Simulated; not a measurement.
# Ca_Al-Bi_N in AlN (P6_3mc): charge-transition levels and formation energies, part 2 of 2

Charge states of Ca_Al-Bi_N in AlN (P6_3mc), set against the band edges. Model: a cell of 72 host atoms with 1 Al and 1 N taken out and 1 Ca and 1 Bi put in.

Place-levels on r2SCAN runs: charge-transition levels and formation energies with image-charge correction and potential alignment at the atomic sites; PAW set soft_1.

So far. Step 3 (Placing the levels, r2SCAN): The host's formation energy from the elements is -1.627 eV per atom; it sets how far the chemical potentials can move.

## 3. Placing the levels, r2SCAN (continued)

Limit set by the element alone; other compounds of these elements are not counted. Chemical potentials from the elements' reference states: N 0.00 eV, Al -3.25 eV, Ca 0.00 eV, Bi 0.00 eV. Formation energies (N-rich), with the Fermi level at the valence top and at the conduction bottom (gap 4.88 eV):

| charge | at valence top (eV) | at conduction bottom (eV) | correction included (eV) |
| --- | --- | --- | --- |
| +1 | 8.95 | 13.83 | 0.84 |
| 0 | 10.66 | 10.66 | 0.00 |
| −1 | 13.42 | 8.54 | -0.37 |
| −2 | 18.61 | 8.85 | -0.27 |

Fermi level (eV), lowest formation energy (eV) and a bar from the least value:
```
     0.00       8.95 ######
     0.44       9.40 ############
     0.89       9.84 ##################
     1.33      10.28 #########################
     1.77      10.66 ##############################
     2.22      10.66 ##############################
     2.66      10.66 ##############################
     3.11      10.32 #########################
     3.55       9.87 ###################
     3.99       9.43 #############
     4.43       8.99 ######
     4.88       8.54
```

## 4. The same at the relaxations' own k-points

The relaxations' own energies give the levels at their sampling, for comparison.

levels.relax_mesh.yaml reads:

```yaml
host:
  run: host.relax.run
states: [qm2_M1.relax.run, qm1.relax.run, q0_M1.relax.run, qp1.relax.run, qp1_M2.relax.run]
chemical_potentials:
  Al:
    energy: -540.418346
    dataset: <sha256 of the dataset>
  Ca:
    energy: -1821.671293
    dataset: <sha256 of the dataset>
  "N":
    energy: -384.814403
    dataset: "<sha256 of the dataset>"
  Bi:
    energy: -12413.333252
    dataset: "<sha256 of the dataset>"
```

The run is started by

```
dft place-levels levels.relax_mesh.yaml -- --threads 4 --pin off --max-ram 7536MiB
```

Output:

```text
(+1/0) 1.740 eV above the valence edge, 3.146 eV under the conduction edge
(0/-1) 2.687 eV above the valence edge, 2.199 eV under the conduction edge
(-1/-2) 5.242 eV above the valence edge, in the conduction band
formation energy of charge +1: +12.259 eV with the Fermi level at the valence edge
formation energy of charge 0: +14.000 eV with the Fermi level at the valence edge
formation energy of charge -1: +16.686 eV with the Fermi level at the valence edge
formation energy of charge -2: +21.929 eV with the Fermi level at the valence edge
  edges by r2scan, gap 4.886 eV; the host is sampled to repeats of 13.64 Å
[... the lines on each state left out ...]
```

The job ended after 0.18 s (4 threads of Arm Neoverse V1, shared host).

Levels between neighbouring charges, in eV above the valence top:

|  | gap (eV) | (+1/0) | (0/−1) | (−1/−2) |
| --- | --- | --- | --- | --- |
| one point at (¼, ¼, ¼) | 4.89 | 1.74 | 2.69 | 5.24 |
| a 2×2×2 shifted mesh | 4.88 | 1.70 | 2.76 | 5.18 |

Going from one point at (¼, ¼, ¼) to a 2×2×2 shifted mesh moves the levels that carry no band-filling term by up to 0.08 eV and formation energies against the elements by up to 0.09 eV.

## 5. What a wrong or other choice does

The levels are placed again with one choice changed, to see how much they rest on it.

levels.try0.yaml is levels.point.yaml with these lines changed:

```diff
-epsilon: [4.49, 4.49, 4.72]
-static_epsilon: [8.15, 8.15, 9.65]
+epsilon: 500.0
+static_epsilon: 500.0
```

The run is started by

```
dft place-levels levels.try0.yaml -- --threads 4 --pin off --max-ram 7536MiB
```

Output:

```text
(+1/0) 1.850 eV above the valence edge, 3.028 eV under the conduction edge
(0/-1) 2.599 eV above the valence edge, 2.279 eV under the conduction edge
(-1/-2) 4.688 eV above the valence edge, 0.190 eV under the conduction edge
formation energy of charge +1: +12.061 eV with the Fermi level at the valence edge
formation energy of charge 0: +13.911 eV with the Fermi level at the valence edge
formation energy of charge -1: +16.510 eV with the Fermi level at the valence edge
formation energy of charge -2: +21.198 eV with the Fermi level at the valence edge
vertical -2 to 0: no energy, since no alignment is typed
vertical -1 to 0: no energy, since no alignment is typed
vertical +1 to 0: no energy, since no alignment is typed
vertical +1 to 0: no energy, since no alignment is typed
  edges by r2scan, gap 4.878 eV; the host is sampled to repeats of 18.64 Å
[... the lines on each state left out ...]
```

The job ended after 0.64 s (4 threads of Arm Neoverse V1, shared host).

The change: a very large dielectric constant, which removes the point-charge term and changes the alignment.

Levels in eV above the valence top; the changed ones are not the defect's:

|  | gap (eV) | (+1/0) | (0/−1) | (−1/−2) |
| --- | --- | --- | --- | --- |
| changed | 4.88 | 1.85 | 2.60 | 4.69 |
| as set up | 4.88 | 1.70 | 2.76 | 5.18 |

The largest shift is 0.50 eV.

## 6. Results

```
gap of the host                                                          : 4.88 eV (r2SCAN)
level (plus 1/0)                                                         : 1.70 eV above the valence top
level (0/minus 1)                                                        : 2.76 eV above the valence top
level (minus 1/minus 2)                                                  : 5.18 eV above the valence top, past the conduction bottom
lowest of the charges placed, just above the valence top (0.02 eV)       : +1
lowest of the charges placed, just below the conduction bottom (0.02 eV) : −1
lowest formation energy at mid-gap of the charges run, Al-rich           : 10.66 eV
lowest formation energy at mid-gap of the charges run, N-rich            : 10.66 eV
```

**Reading.** Of the charges placed (−2, −1, 0 and +1), the lowest changes at 1.70 eV (+1/0) and 2.76 eV (0/−1) above the valence top, in a gap of 4.88 eV. Charges above +1 were not placed, so these runs say nothing of levels that involve them. States placed: +1 at 2 μB and 0 μB; 0 at 1 μB; −1 at 0 μB; −2 at 1 μB. Other spin states or structures, where not listed, weren't placed. Ca and Bi is taken at its element; compounds, which aren't counted here, bound the chemical potentials and would shift these formation energies. Going from one point at (¼, ¼, ¼) to a 2×2×2 shifted mesh moves the levels that carry no band-filling term by up to 0.08 eV and formation energies against the elements by up to 0.09 eV. The program doubts the alignment of potentials for at least one state, a sign that the cell is small. Keep in mind: r2SCAN makes the gap too small and tends to spread out bound carriers; where a gas molecule sets a chemical potential or the host's formation energy, its binding is uncorrected; spin–orbit coupling, which can matter with heavy atoms, is left out; force components of up to 0.29 eV/Å remain in a run at the final settings.

[Logs are printed without paths, hosts, clocks, repeated set-up lines and the standing remarks that a program may print on its own settings, such as how far it seeks lower states.]

[Hosts, paths, dates, database ids (printed as entryN), source tags and the programs' standing remarks are cut or masked in the printed files.]

[Where a table of states has a column of steps, it counts the stored structures, which are thinned; the runs took as many ionic steps or more.]

[A defect's name tells the site on which it was built; relaxed atoms can leave that site.]

[For some hosts the program warned that the k-mesh of the response run may be too coarse for force constants and the static dielectric constant; such warnings are not shown here.]
